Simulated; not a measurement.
# Lu (P6_3/mmc): coupling and resistivity by level of theory, part 3 of 5

Each step names its level of theory.

So far, coupling constant λ: step 4 (electron–phonon run: LDA at its own relaxed cell) 0.644. Also resistivity at 300 K (μΩ cm): step 4 43.0.

## 6. Coupling and resistivity: PBEsol at its own relaxed cell

Level of this step: DFT PBEsol, scalar-relativistic, plane waves, PAW.

The functional sets the lattice constant, the bands and the force constants.

Contents of input.yaml:

```yaml
crystal:
  lattice:
    - [3.4442840393, 0.0, 0.0]
    - [-1.7221420196, 2.9828374759, 0.0]
    - [0.0, 0.0, 5.3446324896]
  atoms:
    - { symbol: Lu, position: [0.3333333333, 0.6666666667, 0.25] }
    - { symbol: Lu, position: [0.6666666667, 0.3333333333, 0.75] }
kpoints:
  mp_grid: { grid: [9, 9, 4] }
hamiltonian:
  xc: pbesol
scf:
  occupations: { method: methfessel_paxton, width: 0.2 }
output:
  eigenvalues: true
phonons:
  method: dfpt
  qmesh: [3, 3, 2]
  temperatures: { t_max: 1000, t_step: 50 }
  qpath:
    path:
      - [[0.0, 0.0, 0.0], [0.5, 0.0, 0.0], [0.33333333, 0.33333333, 0.0], [0.0, 0.0, 0.0], [0.0, 0.0, 0.5], [0.5, 0.0, 0.5], [0.33333333, 0.33333333, 0.5], [0.0, 0.0, 0.5]]
      - [[0.5, 0.0, 0.5], [0.5, 0.0, 0.0]]
      - [[0.33333333, 0.33333333, 0.5], [0.33333333, 0.33333333, 0.0]]
    npoints: 10
  electrical_resistivity:
    mesh: [12, 12, 8]
    temperatures: [20.0, 50.0, 80.0, 100.0, 150.0, 200.0, 273.0, 300.0, 400.0, 500.0, 600.0, 800.0]
  superconductivity: { mesh: [12, 12, 8], eliashberg_equations: false }
```

Started as:

```
$ dft run input.yaml --threads 4 --pin off --max-ram 10240MiB --backend cpu --events-out ev --progress --plain --runs-dir out
```

Numbers of over 12 decimals in the logs are rounded to 6 here.

Log:

```text
[...]
Crystal: 2 atoms, lattice volume = 54.909 Å³
Basis set: ecut = 420 eV, 1085 PW (Γ), exchange–correlation on 48×48×72 points (8 copies of the dense FFT grid, shifted against one another)
Bands: 31, of which v1, the nominal top of the filled ones, is band 25 counted from 1 (24 counted from 0)
Symmetry: 24 space group operations
k-points: 36 of 324
[...]
SCF iter   1: F=—  HF=-29222.992299 eV  |F-HF|=—  |Δ(HF+E_count)|=         —  Δρ=2.84e-3  dr2=4.11e-3  ethr=1.77e-3  ⟨swp⟩=5.4  Hψ=4689  notcnv=0
[...]
SCF iter  11: F=-29222.982211 eV  HF=-29222.982211 eV  |F-HF|=1.09e-11  |Δ(HF+E_count)|=  1.46e-11  S|Δr|=    0.00e0  Δρ=7.15e-8  dr2=2.08e-12  ethr=1.00e-12  ⟨swp⟩=13.0  Hψ=8329  notcnv=0
SCF 1 converged in 11 iterations: F = -29222.982211 eV  dr2 = 2.08e-12
[...]
SCF iter   1: F=—  HF=-29222.992299 eV  |F-HF|=—  |Δ(HF+E_count)|=         —  Δρ=2.84e-3  dr2=4.11e-3  ethr=1.77e-3  ⟨swp⟩=5.4  Hψ=4689  notcnv=0
[...]
SCF iter  11: F=-29222.982211 eV  HF=-29222.982211 eV  |F-HF|=7.28e-12  |Δ(HF+E_count)|=  1.46e-11  S|Δr|=    0.00e0  Δρ=7.12e-8  dr2=2.07e-12  ethr=1.00e-12  ⟨swp⟩=4.8  Hψ=4265  notcnv=0
SCF 2 converged in 11 iterations: F = -29222.982211 eV  dr2 = 2.07e-12
[...]
SCF converged after 11 iterations
[...]
Free energy (F): -29222.982211 eV
[...]
Internal energy: -29222.988245 eV  (E = F + TS)
E sigma→0 (E₀):  -29222.983720 eV
Entropy (-TS):   0.006033 eV (3.017 meV/atom)
Fermi energy:    14.527590 eV
[...]
--- Band table (eV; the first three rows and the last of 36) ---
  k-point 0: bands = [... 21 lower, 9.7985, 9.8036, 12.0115, 15.4335, 16.7058, 16.7058, 17.2365, 17.5124, ... 2 higher]
  k-point 1: bands = [... 21 lower, 9.7992, 9.8029, 11.4907, 15.2813, 16.5079, 16.5079, 16.7450, 17.1131, ... 2 higher]
  k-point 2: bands = [... 21 lower, 9.8011, 10.0977, 10.0977, 15.7756, 15.7756, 16.5923, 16.5923, 16.5923, ... 2 higher]
  k-point 35: bands = [... 21 lower, 9.7771, 13.8648, 13.8648, 14.0140, 14.0140, 14.9560, 14.9560, 18.0215, ... 2 higher]
[...]
ASR residual: 2.971e-5 → 0.000e0 eV/Å²; symmetrization residual: 9.799e-10 eV/Å²
  ASR residual per site (eV/Å²): 2.97e-5 2.97e-5
  Γ frequencies (cm⁻¹): 0.00 0.00 0.00 78.12 78.12 128.93
--- Phonons (arbitrary-q DFPT): 6 irreducible q on the 3×3×2 mesh ---
[...]
interpolated dispersion: 93 rows × 6 modes
[...]
--- Electrical resistivity: potentials and phonons of a 3×3×2 supercell ---
[...]
at the Fermi level of each mesh (of a tensor a third of its trace):
[...]
12×12×8                     1.5294              4.3550    0.5753    0.6461           9.090
          6×6×4                     1.4855              3.8196    0.5495    0.6364           9.182
  resistivity on the deck's mesh, µΩ·cm:
[...]
20.00     3.0359e-1              no     3.7083e-1     3.7083e-1     1.6911e-1       5.0562e-1         3.2266e-1
     50.00      4.6935e0              no      5.6772e0      5.6772e0      2.7260e0        5.2254e0          4.4439e0
     80.00      1.0037e1              no      1.2156e1      1.2156e1      5.7994e0        1.0545e1          9.3833e0
    100.00      1.3402e1              no      1.6231e1      1.6231e1      7.7432e0        1.3958e1          1.2507e1
    150.00      2.1414e1              no      2.5917e1      2.5917e1      1.2410e1        2.2198e1          1.9965e1
    200.00      2.9173e1              no      3.5270e1      3.5270e1      1.6977e1        3.0239e1          2.7196e1
    273.00      4.0371e1              no      4.8739e1      4.8739e1      2.3635e1        4.1907e1          3.7646e1
    300.00      4.4516e1              no      5.3718e1      5.3718e1      2.6112e1        4.6244e1          4.1516e1
    400.00      5.9995e1              no      7.2297e1      7.2297e1      3.5392e1        6.2539e1          5.5978e1
    500.00      7.5742e1              no      9.1178e1      9.1178e1      4.4870e1        7.9266e1          7.0691e1
    600.00      9.1735e1              no      1.1033e2      1.1033e2      5.4548e1        9.6400e1          8.5618e1
    800.00      1.2422e2              no      1.4908e2      1.4908e2      7.4487e1        1.3160e2          1.1587e2
[...]
not converged in the mesh (λ; λ_tr; the resistivity at 20 K by 27.86 %; the resistivity at 50 K by 22.74 %; the resistivity at 80 K by 26.08 %; the resistivity at 100 K by 26.98 %; the resistivity at 150 K by 28.18 %; the resistivity at 200 K by 28.84 %; the resistivity at 273 K by 29.17 %; the resistivity at 300 K by 29.13 %; the resistivity at 400 K by 28.45 %; the resistivity at 500 K by 27.33 %; the resistivity [...]
  vibrations of 18 cells: unjudged by the run; compare a larger repeat
[...]
--- Superconductivity: potentials and phonons of a 3×3×2 supercell ---
[...]
mesh         λ    ħω_log (meV)  μ* declared at (meV)
        12×12×8    0.5753           9.090                9.784
          6×6×4    0.5495           9.182                9.865
  λ by the species' shares of the modes' patterns: Lu 0.5753
[...]
0.08      2.628         2.700             -             -             -             -              -
      0.10      2.116         2.169             -             -             -             -              -
      0.12      1.656         1.694             -             -             -             -              -
      0.13      1.447         1.479             -             -             -             -              -
      0.14      1.252         1.279             -             -             -             -              -
      0.16      0.907         0.925             -             -             -             -              -
      0.20      0.401         0.408             -             -             -             -              -
[...]
vibrations of 18 cells: unjudged by the run; compare a larger repeat
[...]
```

Wall time 4.7 min (4 threads of Arm Neoverse V2, shared host); peak memory 4.9 GiB; 18 min of CPU time.

This step gave:

* zero point energy: 0.03186 eV/cell
* highest frequency, solved or plainly interpolated: 128.9 cm⁻¹
* Debye temperature (second moment): 165 K
* resistivity at 300 K: 44.52 μΩ cm, mean of the axes
* coupling constant λ: 0.5753
* density of states at the Fermi level: 1.529 states/eV a spin and cell
* log mean phonon energy ħω_log: 9.09 meV
* transport coupling constant λ_tr: 0.6426, 0.6426, 0.6531 (xx, yy, zz)
* Drude plasma energy: 3.706, 3.706, 5.425 eV (xx, yy, zz)
* resistivity times mean free path: 13.64, 13.64, 5.998 × 10⁻¹⁶ Ω m² (xx, yy, zz)
* second-moment phonon energy ħω₂: 9.784 meV
* coupling λ by branch: 0.144, 0.12, 0.0908, 0.0845, 0.0795, 0.0567 (branches by rank of frequency)

Resistivity, by row:

```
T (K)  ρ_xx (μΩ cm)    ρ_yy    ρ_zz  ρ by Ziman's lowest order, mean  ρ by relaxation times, mean  within 2 % of the coarser mesh
   20        0.3708  0.3708  0.1691                           0.5056                       0.3227                              no
   50         5.677   5.677   2.726                            5.225                        4.444                              no
   80         12.16   12.16   5.799                            10.54                        9.383                              no
  100         16.23   16.23   7.743                            13.96                        12.51                              no
  150         25.92   25.92   12.41                             22.2                        19.97                              no
  200         35.27   35.27   16.98                            30.24                         27.2                              no
  273         48.74   48.74   23.64                            41.91                        37.65                              no
  300         53.72   53.72   26.11                            46.24                        41.52                              no
  400          72.3    72.3   35.39                            62.54                        55.98                              no
  500         91.18   91.18   44.87                            79.27                        70.69                              no
  600         110.3   110.3   54.55                             96.4                        85.62                              no
  800         149.1   149.1   74.49                            131.6                        115.9                              no
```

By its own test the run is not converged in the mesh. λ = 0.575 and 44.5 μΩ cm at 300 K, against 0.644 and 43.0 in the run with LDA at its own relaxed cell (-10.7 % and +3.6 %). N(E_F) moves by +7.9 % and the coupling-weighted phonon energy by -0.2 %; λ goes as N/ω², which would give +8.3 % if the matrix elements stayed. The run's own test puts 29 % between its two finest meshes on the component of the resistivity at 300 K that moves most, more than that change; on the next coarser mesh the mean ρ changes by -1.4 % between the two runs, against +3.6 % on the finest.

## 7. Coupling and resistivity: the database cell, unrelaxed

The base functional is run at the starting cell, unrelaxed, so that the lattice constant is the database's and not the functional's.

This step: DFT PBE, scalar-relativistic, plane waves, PAW.

Changes to input.yaml since step 6:

```diff
@@ -2,5 +2,5 @@
   lattice:
-    - [3.4442840393, 0.0, 0.0]
-    - [-1.7221420196, 2.9828374759, 0.0]
-    - [0.0, 0.0, 5.3446324896]
+    - [3.5031, 0.0, 0.0]
+    - [-1.75155, 3.033773592, 0.0]
+    - [0.0, 0.0, 5.5509]
   atoms:
@@ -11,3 +11,3 @@
 hamiltonian:
-  xc: pbesol
+  xc: pbe
 scf:
```

Log:

```text
[...]
Crystal: 2 atoms, lattice volume = 58.993 Å³
Basis set: ecut = 420 eV, 1117 PW (Γ), exchange–correlation on 48×48×80 points (8 copies of the dense FFT grid, shifted against one another)
Bands: 31, of which v1, the nominal top of the filled ones, is band 25 counted from 1 (24 counted from 0)
Symmetry: 24 space group operations
k-points: 36 of 324
[...]
SCF iter   1: F=—  HF=-29464.863918 eV  |F-HF|=—  |Δ(HF+E_count)|=         —  Δρ=2.00e-3  dr2=1.60e-3  ethr=1.77e-3  ⟨swp⟩=5.2  Hψ=4678  notcnv=0
[...]
SCF iter  10: F=-29464.857013 eV  HF=-29464.857013 eV  |F-HF|=1.09e-11  |Δ(HF+E_count)|=  3.17e-10  S|Δr|=    0.00e0  Δρ=1.10e-7  dr2=4.08e-12  ethr=1.00e-12  ⟨swp⟩=13.2  Hψ=8701  notcnv=0
SCF 1 converged in 10 iterations: F = -29464.857013 eV  dr2 = 4.08e-12
[...]
SCF iter   1: F=—  HF=-29464.863918 eV  |F-HF|=—  |Δ(HF+E_count)|=         —  Δρ=2.00e-3  dr2=1.60e-3  ethr=1.77e-3  ⟨swp⟩=5.2  Hψ=4678  notcnv=0
[...]
SCF iter  10: F=-29464.857013 eV  HF=-29464.857013 eV  |F-HF|=3.64e-12  |Δ(HF+E_count)|=  3.17e-10  S|Δr|=    0.00e0  Δρ=1.10e-7  dr2=4.08e-12  ethr=1.00e-12  ⟨swp⟩=5.2  Hψ=4785  notcnv=0
SCF 2 converged in 10 iterations: F = -29464.857013 eV  dr2 = 4.08e-12
[...]
SCF converged after 10 iterations
[...]
Free energy (F): -29464.857013 eV
[...]
Internal energy: -29464.860077 eV  (E = F + TS)
E sigma→0 (E₀):  -29464.857779 eV
Entropy (-TS):   0.003064 eV (1.532 meV/atom)
Fermi energy:    13.526180 eV
[...]
--- Band table (eV; the first three rows and the last of 36) ---
  k-point 0: bands = [... 21 lower, 8.6430, 8.6466, 11.1022, 14.0506, 15.7257, 15.7257, 16.0075, 16.4213, ... 2 higher]
  k-point 1: bands = [... 21 lower, 8.6435, 8.6461, 10.5033, 14.0830, 15.5661, 15.5760, 15.5760, 16.0940, ... 2 higher]
  k-point 2: bands = [... 21 lower, 8.6448, 9.1391, 9.1391, 14.6705, 14.6705, 15.6544, 15.6544, 15.6544, ... 2 higher]
  k-point 35: bands = [... 21 lower, 8.6238, 12.9571, 12.9571, 13.0771, 13.0771, 13.8691, 13.8691, 16.8439, ... 2 higher]
[...]
ASR residual: 8.341e-5 → 0.000e0 eV/Å²; symmetrization residual: 1.536e-11 eV/Å²
  ASR residual per site (eV/Å²): 8.34e-5 8.34e-5
  Γ frequencies (cm⁻¹): 0.00 0.00 0.00 71.95 71.95 115.71
--- Phonons (arbitrary-q DFPT): 6 irreducible q on the 3×3×2 mesh ---
[...]
interpolated dispersion: 93 rows × 6 modes
[...]
--- Electrical resistivity: potentials and phonons of a 3×3×2 supercell ---
[...]
at the Fermi level of each mesh (of a tensor a third of its trace):
[...]
12×12×8                     1.7647              3.9635    0.5553    0.6251           8.529
          6×6×4                     1.6742              3.4239    0.5320    0.6309           8.653
  resistivity on the deck's mesh, µΩ·cm:
[...]
20.00     4.1658e-1              no     5.1440e-1     5.1440e-1     2.2094e-1       6.8421e-1         4.5215e-1
     50.00      5.8681e0              no      7.2106e0      7.2106e0      3.1831e0        6.5240e0          5.5321e0
     80.00      1.2264e1              no      1.5096e1      1.5096e1      6.5994e0        1.2930e1          1.1376e1
    100.00      1.6282e1              no      2.0045e1      2.0045e1      8.7543e0        1.7041e1          1.5067e1
    150.00      2.5890e1              no      3.1861e1      3.1861e1      1.3950e1        2.7010e1          2.3921e1
    200.00      3.5257e1              no      4.3349e1      4.3349e1      1.9073e1        3.6824e1          3.2568e1
    273.00      4.8855e1              no      5.9980e1      5.9980e1      2.6604e1        5.1195e1          4.5142e1
    300.00      5.3895e1              no      6.6133e1      6.6133e1      2.9420e1        5.6555e1          4.9806e1
    400.00      7.2665e1              no      8.8989e1      8.8989e1      4.0016e1        7.6649e1          6.7170e1
    500.00      9.1575e1              no      1.1193e2      1.1193e2      5.0868e1        9.7080e1          8.4633e1
    600.00      1.1054e2              no      1.3485e2      1.3485e2      6.1940e1        1.1774e2          1.0208e2
    800.00      1.4837e2              no      1.8024e2      1.8024e2      8.4634e1        1.5946e2          1.3666e2
[...]
vibrations of 18 cells: unjudged by the run; compare a larger repeat
[...]
--- Superconductivity: potentials and phonons of a 3×3×2 supercell ---
[...]
mesh         λ    ħω_log (meV)  μ* declared at (meV)
        12×12×8    0.5553           8.529                9.191
          6×6×4    0.5320           8.653                9.305
  λ by the species' shares of the modes' patterns: Lu 0.5553
[...]
0.08      2.225         2.283             -             -             -             -              -
      0.10      1.767         1.809             -             -             -             -              -
      0.12      1.359         1.389             -             -             -             -              -
      0.13      1.175         1.200             -             -             -             -              -
      0.14      1.006         1.026             -             -             -             -              -
      0.16      0.710         0.723             -             -             -             -              -
      0.20      0.291         0.296             -             -             -             -              -
[...]
vibrations of 18 cells: unjudged by the run; compare a larger repeat
[...]
```

Wall time 5 min (4 threads); peak memory 4.9 GiB.

Numbers from this step:

```
volume per atom                                   : 29.50 Å³
zero point energy                                 : 0.03006 eV/cell
highest frequency, solved or plainly interpolated : 115.7 cm⁻¹
Debye temperature (second moment)                 : 155 K
resistivity at 300 K                              : 53.9 μΩ cm, mean of the axes
coupling constant λ                               : 0.5553
density of states at the Fermi level              : 1.765 states/eV a spin and cell
log mean phonon energy ħω_log                     : 8.529 meV
transport coupling constant λ_tr                  : 0.6143, 0.6143, 0.6468 (xx, yy, zz)
Drude plasma energy                               : 3.274, 3.274, 5.068 eV (xx, yy, zz)
resistivity times mean free path                  : 14.94, 14.94, 6.174 × 10⁻¹⁶ Ω m² (xx, yy, zz)
second-moment phonon energy ħω₂                   : 9.191 meV
coupling λ by branch                              : 0.148, 0.115, 0.085, 0.0831, 0.0738, 0.05 (branches by rank of frequency)
```

Resistivity, by row:

```
T (K)  ρ_xx (μΩ cm)    ρ_yy    ρ_zz  ρ by Ziman's lowest order, mean  ρ by relaxation times, mean  within 2 % of the coarser mesh
   20        0.5144  0.5144  0.2209                           0.6842                       0.4522                              no
   50         7.211   7.211   3.183                            6.524                        5.532                              no
   80          15.1    15.1   6.599                            12.93                        11.38                              no
  100         20.05   20.05   8.754                            17.04                        15.07                              no
  150         31.86   31.86   13.95                            27.01                        23.92                              no
  200         43.35   43.35   19.07                            36.82                        32.57                              no
  273         59.98   59.98    26.6                             51.2                        45.14                              no
  300         66.13   66.13   29.42                            56.55                        49.81                              no
  400         88.99   88.99   40.02                            76.65                        67.17                              no
  500         111.9   111.9   50.87                            97.08                        84.63                              no
  600         134.8   134.8   61.94                            117.7                        102.1                              no
  800         180.2   180.2   84.63                            159.5                        136.7                              no
```

By its own test the run is not converged in the mesh. λ = 0.555 and 53.9 μΩ cm at 300 K. This session holds no earlier run at the same level of theory and cell to set it against. The run's own test puts 38 % between its two finest meshes on the component of the resistivity at 300 K that moves most, so it is not converged.

## 8. Tight relaxation (PBE, PseudoDojo norm-conserving pseudopotentials)

The cell is relaxed at this level, with tight thresholds.

Total energies from different potential files don't compare. The cutoff isn't typed and follows the default for these files.

This step: DFT PBE, scalar-relativistic, plane waves, PseudoDojo norm-conserving pseudopotentials.

Contents of input.yaml:

```yaml
crystal:
  lattice:
    - [3.5047618326, 0.0, 0.0]
    - [-1.7523809163, 3.0352127812, 0.0]
    - [0.0, 0.0, 5.4630268267]
  atoms:
    - { symbol: Lu, position: [0.3333333333, 0.6666666667, 0.25] }
    - { symbol: Lu, position: [0.6666666667, 0.3333333333, 0.75] }
kpoints:
  mp_grid: { grid: [9, 9, 6] }
hamiltonian:
  xc: pbe
  pseudopotentials: { kind: nc, accuracy: standard }
scf:
  occupations: { method: methfessel_paxton, width: 0.2 }
output:
  forces: true
  stress: true
  eigenvalues: true
relax:
  adjacent_minimum: "off"
  f_tol: 0.001
  max_steps: 60
  cell: { stress_tol: 0.01 }
```

Log:

```text
[the first part of the log is left out]
  E_kinetic    = 8366.362566
  E_local      = -12965.173778  (includes V_loc(G=0)·N_el)
  E_nonlocal   = -2943.724833
  E_hartree    = 4602.319317
  E_xc         = -2019.520050
  E_vxc        = -1617.426901  (∫ρ·V_xc dr)
  E_ewald      = -8454.798618
  E_smearing   = -0.000627  (= −TS)
  E_closure    = -0.000000  (closes the sum)
  Σ components = -13414.536022   (vs F -13414.536022, Δ=0.00e0)
[...]
--- Stress (GPa, compression-positive) ---
        0.005336      -0.000000       0.000000
       -0.000000       0.005336      -0.000000
        0.000000      -0.000000       0.004896
  P = ⅓ Tr σ = 0.0052 GPa (0.052 kbar)
--- Band table (eV; the first three rows and the last of 48) ---
[...]
--- Relaxed structure (2 steps of the walk, 2 accepted, 1 SCFs on fresh bases) ---
[...]
cell:  # Å, volume = 58.0609 Å³
    - [3.503500, 0, 0]
    - [-1.751750, 3.034120, 0]
    - [0, 0, 5.461964]
  atoms:
    - { symbol: Lu, position: [0.333333, 0.666667, 0.250000] }
    - { symbol: Lu, position: [0.666667, 0.333333, 0.750000] }
```

Run time: 12 s. Hardware: 4 threads; peak memory 0.74 GiB.

Little changed from the start: no atom moved by 0.005 Å and no cell edge by 0.1 %.

Numbers from this step:

* pressure: 0.005189 GPa
* volume per atom: 29.03 Å³

The largest force is now zero by symmetry and the largest stress component 0.0053 GPa, small enough for phonons.

[end of part 3 of 5]

[Logs are printed without paths, hosts, clocks, repeated set-up lines and the standing remarks that a program may print on its own settings, such as how far it seeks lower states.]

[Hosts, paths, dates, database ids (printed as entryN), source tags and the programs' standing remarks are cut or masked in the printed files.]
